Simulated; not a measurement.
An input for the program (BaTiO3 (R3m)):

```yaml
crystal:
  lattice:
    - [2.8273666084, 1.6323808724, 2.3183934932]
    - [-2.8273666084, 1.6323808724, 2.3183934932]
    - [0.0, -3.2647617449, 2.3183934932]
  atoms:
    - { symbol: Ba, position: [0.0, 0.0, 0.0] }
    - { symbol: Ti, position: [0.4845, 0.4845, 0.4845] }
    - { symbol: O, position: [0.5086, 0.5086, 0.0175] }
    - { symbol: O, position: [0.0175, 0.5086, 0.5086] }
    - { symbol: O, position: [0.5086, 0.0175, 0.5086] }
kpoints:
  mp_grid: { grid: [4, 4, 4] }
hamiltonian:
  xc: lda
  pseudopotentials: { kind: all_electron }
scf:
  occupations: { method: fixed }
gw:
  n_empty_bands: 267
  ecut_chi: 150.0
  qp_bands: [v6, c3]
  qp_kpoints: [[0, 0, 0]]
  screening: { model: contour_deformation }
```

```sh
dft run input.yaml --threads 4 --pin off --max-ram 138240MiB --backend cuda --events-out ev --progress --plain --runs-dir out --devices 1 --max-vram 26GiB
```

Question: How long will it take on 1 × NVIDIA H100 80GB HBM3 (shared by 3 runs) with 4 threads of AMD EPYC 7R13 (Zen 3), shared host, and how much memory?

It took 50 s; on shared hardware allow 25 s to 99 s. Peak host memory was 4.0 GiB. The sizes that set the cost: 23643 plane waves a state, 13 irreducible k points, 318 bands summed, 251 plane waves in the screening and 12 SCF cycles.

The screening grows as filled bands × empty bands × pairs of k points, times the square of the screening basis for the matrix.

[Paths, hosts, dates, memory and timing lines, banners, echoed tables and standing remarks are left out of the program output.]

[Logs are printed without paths, hosts, clocks, repeated set-up lines and the standing remarks that a program may print on its own settings, such as how far it seeks lower states.]

[Runs of the session that timed out or met a known fault of the program may be left out.]

[Cells called generated may have been cut or substituted from an entry of the Crystallography Open Database or the Materials Project.]

[Hosts, paths, dates, database ids (printed as entryN), source tags and the programs' standing remarks are cut or masked in the printed files.]
